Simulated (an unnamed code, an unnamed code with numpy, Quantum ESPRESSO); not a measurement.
# BAs: band edges in two programs, part 4 of 5

Wanted: the same band-edge quantities of BAs from two programs at one cell.

Quantum ESPRESSO 7.5 and the unnamed code; DFT LDA, scalar-relativistic, plane waves, GBRV ultrasoft pseudopotentials (the session's first sound run).

So far. Step 4 (Effective masses, Quantum ESPRESSO): The refined gap is 1.043 eV, 39 meV under the value on the ground-state mesh, which misses an extremum. Step 6 (Deformation potentials, Quantum ESPRESSO): One per cent more volume, by uniform scaling, moves the gap of 1.04 eV by +11 meV.

**7. Zone-centre phonons and dielectric response, Quantum ESPRESSO (continued)**

Born charge (rows field, columns displacement), before the sum rule (e), principal values of the symmetric part by kind of site:

```
atom  atoms with these values      low   middle     high     mean
  B1                        2  -0.5688  -0.5688  -0.5497  -0.5624
 As3                        2   0.5310   0.5310   0.5733   0.5451
```

In full for As3:

```
0.5310 0.0000 0.0000
0.0000 0.5310 0.0000
0.0000 0.0000 0.5733
```

Normalised displacements of the dynamical-matrix file; no sum rule. Modes at Γ, with each element's share of the kinetic energy (negative means imaginary):

```
mode  frequency (cm⁻¹)  symmetry  B %  As %
   1              -8.1   A_1 I+R   13    87
   2              -5.8   E_1 I+R   13    87
   3              -5.8   E_1 I+R   13    87
   4             132.3     E_2 R   11    89
   5             132.3     E_2 R   11    89
   6             314.4       B_1    0   100
   7             674.1     E_2 R   89    11
   8             674.1     E_2 R   89    11
   9             694.6   A_1 I+R   87    13
  10             700.6   E_1 I+R   87    13
  11             700.6   E_1 I+R   87    13
  12             713.1       B_1  100     0
```

Displacements in mode 4 (132.3 cm⁻¹), the largest set to 1:
```
B1   0.63 -0.91  0.00
B2  -0.63  0.91  0.00
As3 -0.69  1.00  0.00
As4  0.69 -1.00  0.00
```

Displacements in mode 10 (700.6 cm⁻¹), the largest set to 1:
```
B1  -0.69  1.00  0.00
B2  -0.69  1.00  0.00
As3  0.10 -0.14  0.00
As4  0.10 -0.14  0.00
```

The three lowest modes stand at up to 8 cm⁻¹ in size, where pure translations would give zero. The sum of the Born charges reaches 0.08 e in its largest component instead of zero, a small numerical miss.

**8. Modes, infrared intensities and the static constant, Quantum ESPRESSO**

The dynamical matrix is diagonalised with the sum rule, and the modes' dipoles give the ionic part of the static constant.

Contents of dynmat.in:

```
&INPUT
  fildyn = 'g.dyn'
  asr    = 'simple'
  fileig = 'dynmat.eig'
  lperm  = .true.
/
```

The run is started by

```bash
dynmat.x -in dynmat.in > dynmat.out
```

Numbers of over 12 decimals in the logs are rounded to 6 here.

The log of the run:

```text
[banner, memory and clock lines left out]
Program DYNMAT v.7.5

     Reading Dynamical Matrix from file g.dyn
     ...Force constants read
     ...epsilon and Z* read
     A direction for q was not specified:TO-LO splitting will be absent

     Polarizability (A^3 units)
     multiply by 0.257987 for Clausius-Mossotti correction
        36.284564    0.000000    0.000000
         0.000000   36.284564    0.000000
         0.000000    0.000000   37.552028

     IR activities are in (D/A)^2/amu units

# mode   [cm-1]    [THz]      IR
    1     -0.00   -0.0000    0.0000
    2      0.00    0.0000    0.0000
    3      0.00    0.0000    0.0000
    4    132.40    3.9691    0.0000
    5    132.40    3.9691    0.0000
    6    314.47    9.4275    0.0000
    7    674.14   20.2102    0.0000
    8    674.14   20.2102    0.0000
    9    694.68   20.8261    1.5398
   10    700.68   21.0059    1.4767
   11    700.68   21.0059    1.4767
   12    713.21   21.3816    0.0000

Electronic dielectric permittivity tensor (relative, adimensional)
         9.529169    0.000000    0.000000
         0.000000    9.529169    0.000000
         0.000000    0.000000    9.827103

 ... with zone-center polar mode contributions
         9.649172    0.000000   -0.000000
         0.000000    9.649172    0.000000
        -0.000000    0.000000    9.954399

8 [cm-1]
 ( -0.687516   0.000000    -0.137515   0.000000    -0.000000   0.000000   )
 (  0.687516   0.000000     0.137515   0.000000     0.000000   0.000000   )
 ( -0.089934   0.000000    -0.017988   0.000000     0.000000   0.000000   )
 (  0.089934   0.000000     0.017988   0.000000     0.000000   0.000000   )
     freq (    8) =      20.210185 [THz] =     674.139218 [cm-1]
 ( -0.137515   0.000000     0.687516   0.000000     0.000000  -0.000000   )
 (  0.137515  -0.000000    -0.687516   0.000000     0.000000  -0.000000   )
 ( -0.017988   0.000000     0.089934  -0.000000    -0.000000   0.000000   )
 (  0.017988  -0.000000    -0.089934   0.000000    -0.000000   0.000000   )
     freq (    9) =      20.826089 [THz] =     694.683541 [cm-1]
 ( -0.000000   0.000000     0.000000  -0.000000     0.699859  -0.000000   )
 ( -0.000000   0.000000     0.000000  -0.000000     0.699859  -0.000000   )
 (  0.000000  -0.000000    -0.000000   0.000000    -0.100979   0.000000   )
 (  0.000000  -0.000000    -0.000000   0.000000    -0.100979   0.000000   )
     freq (   10) =      21.005899 [THz] =     700.681371 [cm-1]
 ( -0.699745   0.000000    -0.012684   0.000000    -0.000000   0.000000   )
 ( -0.699745   0.000000    -0.012684   0.000000     0.000000   0.000000   )
 (  0.100962   0.000000     0.001830   0.000000     0.000000   0.000000   )
 (  0.100962   0.000000     0.001830   0.000000     0.000000   0.000000   )
     freq (   11) =      21.005899 [THz] =     700.681371 [cm-1]
 ( -0.012684   0.000000     0.699745   0.000000    -0.000000   0.000000   )
 ( -0.012684   0.000000     0.699745   0.000000    -0.000000   0.000000   )
 (  0.001830   0.000000    -0.100962   0.000000     0.000000   0.000000   )
 (  0.001830   0.000000    -0.100962   0.000000     0.000000   0.000000   )
     freq (   12) =      21.381624 [THz] =     713.214205 [cm-1]
 ( -0.000000   0.000000    -0.000000   0.000000     0.707106   0.000000   )
 ( -0.000000   0.000000    -0.000000   0.000000    -0.707106   0.000000   )
 (  0.000000   0.000000     0.000000   0.000000     0.000738   0.000000   )
 (  0.000000   0.000000     0.000000   0.000000    -0.000738   0.000000   )
 **************************************************************************
```

Unit eigenvectors of the mass-weighted matrix after the sum rule; no LO-TO term. Modes at Γ, with each element's share of the kinetic energy:

```
mode  frequency (cm⁻¹)  symmetry  B %  As %
   1               0.0   A_1 I+R   13    87
   2               0.0   E_1 I+R   13    87
   3               0.0   E_1 I+R   13    87
   4             132.4     E_2 R   11    89
   5             132.4     E_2 R   11    89
   6             314.5       B_1    0   100
   7             674.1     E_2 R   89    11
   8             674.1     E_2 R   89    11
   9             694.7   A_1 I+R   87    13
  10             700.7   E_1 I+R   87    13
  11             700.7   E_1 I+R   87    13
  12             713.2       B_1  100     0
```

Each mode apart, no LO-TO term. Lines of the infrared spectrum (strongest = 100):

```
position (cm⁻¹)  lines merged    label  IR intensity, relative
            132             2    E_2 R                     0.0
            314             1      B_1                     0.0
            674             2    E_2 R                     0.0
            695             1  A_1 I+R                      52
            701             2  E_1 I+R                     100
            713             1      B_1                     0.0
```

ε₀ (ions relaxed, fixed cell):

```
9.65 0.00 0.00
0.00 9.65 0.00
0.00 0.00 9.95
```

The highest mode in this list at Γ, 713.2 cm⁻¹, is mostly motion of B (100 % of the kinetic energy). The strongest infrared line lies at 701 cm⁻¹ (E_1 I+R), followed by 695 (A_1 I+R).

**9. Bands over the whole zone, the unnamed code**

This step: DFT LDA, scalar-relativistic, plane waves, PAW; PAW set soft_1 (unnamed code).

Contents of input.yaml:

```yaml
crystal:
  lattice:
    - [3.3406242291, 3.0e-10, 0.0]
    - [-1.6703121148, 2.8930654468, 0.0]
    - [0.0, 0.0, 5.531452361]
  atoms:
    - { symbol: B, position: [0.3333333333, 0.6666666667, 0.3745839329] }
    - { symbol: B, position: [0.6666666667, 0.3333333333, 0.8745839329] }
    - { symbol: As, position: [0.3333333333, 0.6666666667, 0.0004150671] }
    - { symbol: As, position: [0.6666666667, 0.3333333333, 0.5004150671] }
kpoints:
  mp_grid: { grid: [9, 9, 4] }
  band_path:
    path:
      - [[0.0, 0.0, 0.0], [0.5, 0.0, 0.0], [0.33333333, 0.33333333, 0.0], [0.0, 0.0, 0.0], [0.0, 0.0, 0.5], [0.5, 0.0, 0.5], [0.33333333, 0.33333333, 0.5], [0.0, 0.0, 0.5]]
      - [[0.5, 0.0, 0.5], [0.5, 0.0, 0.0]]
      - [[0.33333333, 0.33333333, 0.5], [0.33333333, 0.33333333, 0.0]]
    npoints: 8
hamiltonian:
  xc: lda
  pseudopotentials: { kind: paw, paw: { folder: soft_1 }, xc_functional: pbe }
scf:
  occupations: { method: gaussian, width: 0.01 }
  n_extra_bands: 10
output:
  eigenvalues: true
  boltztrap: { nscf_kmesh: [24, 24, 10] }
checkpoint:
  read: start.run
  write: ck
  compress: false
  write_wavefunctions: false
  write_every: 100000
```

The run is started by

```bash
dft run input.yaml --threads 4 --pin off --max-ram 9216MiB --backend cpu --events-out ev --progress --plain --runs-dir out
```

The log of the run:

```text
scf.n_extra_bands = 10 over 18 filled bands (N_el = 36.0): the run solves 28 bands
Engine: dft, x86_64-unknown-linux-gnu
Pseudopotentials: kind: paw
Pseudopotential: B, paw, valence charge 3, recommended cutoff 420 eV (normal), soft_1/B.paw
Pseudopotential: As, paw, valence charge 15, recommended cutoff 420 eV (normal), soft_1/As.paw
Functional definition: SPW92
  exchange = slater_x
  correlation = pw_c
[...]
--- Band table (eV; the first three rows and the last of 36) ---
  k-point 0: bands = [... 14 lower, 8.8329, 10.5659, 10.9510, 10.9510, 13.2074, 13.6765, 13.6765, 14.0376, ... 6 higher]
  k-point 1: bands = [... 14 lower, 9.0515, 9.0515, 10.4771, 10.4771, 13.3839, 14.1548, 14.1548, 14.3943, ... 6 higher]
  k-point 2: bands = [... 14 lower, 9.6615, 9.6615, 9.6615, 9.6615, 13.8746, 13.8746, 15.1271, 15.1271, ... 6 higher]
  k-point 35: bands = [... 14 lower, 4.6999, 4.6999, 8.0802, 8.0802, 13.7122, 13.7122, 15.7718, 15.7718, ... 6 higher]
[key lines of the parts left out:]
SCF converged after 2 iterations
Free energy (F): -9847.037170 eV
Fermi energy:    11.500938 eV
```

The job ended after 6.4 s (4 threads; peak memory 0.63 GiB; 24 s of CPU time).

Numbers from this step:

```
free energy                         : -9847.0372 eV
energy per atom                     : -2461.7593 eV
volume per atom                     : 13.36 Å³/atom
gap on the ground-state mesh        : 1.100 eV
direct gap on the ground-state mesh : 2.256 eV
```

The electronic bands at the labelled points (eV, zero at the Fermi level of the run; v1 is the highest filled band, c1 the lowest empty one):

```
    point     v4     v3     v2     v1    c1    c2    c3    c4
        Γ  -2.67  -0.94  -0.55  -0.55  1.71  2.18  2.18  2.54
  halfway  -4.33  -4.01  -2.41  -1.81  1.14  3.37  3.77  3.86
        M  -6.83  -4.87  -4.64  -2.64  0.51  3.16  3.60  4.05
  halfway  -6.87  -5.99  -4.76  -4.04  1.56  2.78  4.90  5.52
        K  -7.79  -5.45  -5.45  -5.21  0.65  5.61  5.61  7.02
  halfway  -5.33  -4.61  -2.78  -2.64  2.47  2.93  3.75  4.16
        Γ  -2.67  -0.94  -0.55  -0.55  1.71  2.18  2.18  2.54
  halfway  -2.45  -2.45  -1.02  -1.02  1.88  2.65  2.65  2.89
        A  -1.84  -1.84  -1.84  -1.84  2.37  2.37  3.63  3.63
  halfway  -4.51  -4.51  -3.13  -3.13  1.80  1.80  4.44  4.44
        L  -3.98  -3.98  -3.92  -3.92  1.18  1.18  2.19  2.19
  halfway  -5.62  -5.62  -3.59  -3.59  1.96  1.96  3.69  3.69
        H  -6.80  -6.80  -3.42  -3.42  2.21  2.21  4.27  4.27
  halfway  -4.43  -4.43  -4.12  -4.12  2.92  2.92  4.25  4.25
        A  -1.84  -1.84  -1.84  -1.84  2.37  2.37  3.63  3.63
jump to L  -3.98  -3.98  -3.92  -3.92  1.18  1.18  2.19  2.19
  halfway  -5.69  -4.64  -3.85  -3.11  0.76  1.61  3.08  4.35
        M  -6.83  -4.87  -4.64  -2.64  0.51  3.16  3.60  4.05
jump to H  -6.80  -6.80  -3.42  -3.42  2.21  2.21  4.27  4.27
  halfway  -7.53  -5.80  -4.43  -4.43  1.77  3.72  3.72  6.69
        K  -7.79  -5.45  -5.45  -5.21  0.65  5.61  5.61  7.02
```

On this path the gap is indirect, 1.06 eV, with the valence top at Γ and the conduction bottom at M. The least direct gap is 2.26 eV.

**10. Effective masses, the unnamed code**

input.yaml, the sections that differ from step 9:

```yaml
kpoints:
  mp_grid: { grid: [9, 9, 4] }
output:
  eigenvalues: true
  eigenstates:
    kpoints:
      - [0.0, -0.5, 0.0]
      - [0.004253415, -0.502126707, 0.0]
      - [0.0, -0.496316435, 0.0]
      - [0.0, -0.5, 0.007042864]
      - [0.003007618, -0.498899135, 0.0]
      - [0.003007618, -0.504108483, 0.0]
      - [0.003007618, -0.501503809, 0.004980057]
      - [0.003007618, -0.501503809, -0.004980057]
      [... 151 more points cut here ...]
# crystal, hamiltonian, scf, checkpoint: as in step 9
```

The log of the run:

```text
[...]
Crystal: 4 atoms, lattice volume = 53.460 Å³
Basis set: ecut = 420 eV, 1051 PW (Γ)
Bands: 28, of which v1, the nominal top of the filled ones, is band 18 counted from 1 (17 counted from 0)
Symmetry: 12 space group operations
[...]
k-points: 36 of 324 (time reversal used)
[...]
--- Band table (eV; the first three rows and the last of 36) ---
  k-point 0: bands = [... 14 lower, 8.8329, 10.5659, 10.9510, 10.9510, 13.2074, 13.6765, 13.6765, 14.0376, ... 6 higher]
  k-point 1: bands = [... 14 lower, 9.0515, 9.0515, 10.4771, 10.4771, 13.3839, 14.1548, 14.1548, 14.3943, ... 6 higher]
  k-point 2: bands = [... 14 lower, 9.6615, 9.6615, 9.6615, 9.6615, 13.8746, 13.8746, 15.1271, 15.1271, ... 6 higher]
  k-point 35: bands = [... 14 lower, 4.6999, 4.6999, 8.0802, 8.0802, 13.7122, 13.7122, 15.7718, 15.7718, ... 6 higher]
[key lines of the parts left out:]
SCF converged after 2 iterations
Free energy (F): -9847.037170 eV
Fermi energy:    11.500938 eV
```

Run time: 3.1 s. Hardware: 4 threads; peak memory 0.52 GiB; 11 s of CPU time.

Numbers from this step:

```yaml
gap: 1.061 eV
least_direct_gap_at_the_extrema: 2.256 eV
```

Principal masses from central differences at 0.008 and 0.03 1/Å; none where several bands meet, where no mass tensor could be fitted or where the gap at the point is too small for a parabola. Band extrema:

```
      band  point      k1      k2  k3  valleys in the zone  degeneracy  E - E_VBM (eV)  direct gap there (eV)  m1 (m_e)  m2 (m_e)  m3 (m_e)  DOS mass of one valley (m_e)  conductivity mass (m_e)  non-parabolicity (1/eV)
conduction      M       0    -0.5   0                    3           1           1.061                  3.154     0.124      1.23      1.42                         0.599                    0.312                        -
conduction      K  0.3333  0.3333   0                    2           1           1.202                  5.867     0.246     0.423     0.423                         0.353                    0.341                        -
   valence      Γ       0       0   0                    1           2               0                  2.256         -         -         -                             -                        -                        -
```

Cartesian directions of the cell. Directional masses, by row:

```
      band  point  branch from the edge  offset from the edge (eV)  m along 100 (m_e)  m along 010 (m_e)  m along 001 (m_e)  m along 110 (m_e)  m along 101 (m_e)  m along 011 (m_e)  m along 111 (m_e)
conduction      M                     1                          0              0.124               1.42               1.23              0.228              0.225               1.32              0.312
conduction      K                     1                          0              0.423              0.423              0.246              0.423              0.311              0.311              0.341
   valence      Γ                     1                          0              0.515               0.52               0.51              0.519              0.518              0.512              0.516
   valence      Γ                     2                          0              0.161              0.162               0.51              0.161              0.246              0.245              0.209
```

The refined gap is 1.061 eV, 39 meV under the value on the ground-state mesh, which misses an extremum.

**11. Transport from the interpolated bands, the unnamed code**

This step: DFT LDA, scalar-relativistic, plane waves, PAW; PAW set soft_1 (unnamed code with numpy post-processing).

This step gave:

* hole density-of-states mass at 300 K: 0.662 m_e, all valleys
* electron density-of-states mass at 300 K: 1.15 m_e, all valleys; rough where light
* gap used: 1.061 eV

Mean of the diagonal. Table of Seebeck coefficient by n-type doping:

```
n-type doping (cm^-3)  300 K (μV/K)  600 K (μV/K)  900 K (μV/K)
               1.0e17          -717          -832          -303
               1.0e18          -519          -635          -679
               3.0e18          -425          -541          -614
               1.0e19          -324          -438          -514
               3.0e19          -235          -346          -422
               1.0e20          -150          -251          -322
               3.0e20         -92.8          -176          -239
               1.0e21         -62.7          -119          -161
```

Mean of the diagonal. The Seebeck coefficient by p-type doping:

```
p-type doping (cm^-3)  300 K (μV/K)  600 K (μV/K)  900 K (μV/K)
               1.0e17           633           722           176
               1.0e18           435           525           549
               3.0e18           341           431           483
               1.0e19           241           328           384
               3.0e19           157           238           292
               1.0e20          84.6           149           197
               3.0e20          43.7          85.8           125
               1.0e21          26.6          50.9          74.3
```

The hot, lightly doped rows show conduction by both carriers. Its onset is set by the gap, which a semilocal level does not get right.

Settings: bands on 24×24×10 points, 2291 star functions (5 a point), sums on 132×132×70; no shift of the gap.

The thermal density-of-states mass of electrons, 1.1 mₑ, agrees with 1.2 mₑ from the curvature and the valley count.

**12. Deformation potentials, the unnamed code**

This step gave:

```
modulus for uniform scaling (Voigt)     : 141.5 GPa
conduction volume potential             : -0.888 eV, from the deepest semicore band
valence volume potential                : -1.937 eV, from the deepest semicore band
longitudinal constants                  : 338.1, 338.1, 382.5 GPa, along x, y and z of the run's Cartesian frame, ions relaxed
effective acoustic potentials           : 8.18, 3.75 eV, electrons and holes, as the scattering model takes them: the volume part, with a shear part where a uniaxial potential or b and d were obtained; below cubic symmetry the r.m.s. over the strain directions that were run, each counted once
bulk modulus                            : 141.5 GPa
volume deformation potential of the gap : 1.049 eV, dE_gap/dlnV
pressure coefficient of the gap         : -7 meV/GPa
```

[end of part 4 of 5]

[Launcher and loader lines and one remark on files are left out of these logs.]

[Logs are printed without paths, hosts, clocks, repeated set-up lines and the standing remarks that a program may print on its own settings, such as how far it seeks lower states.]

[Hosts, paths, dates, database ids (printed as entryN), source tags and the programs' standing remarks are cut or masked in the printed files.]
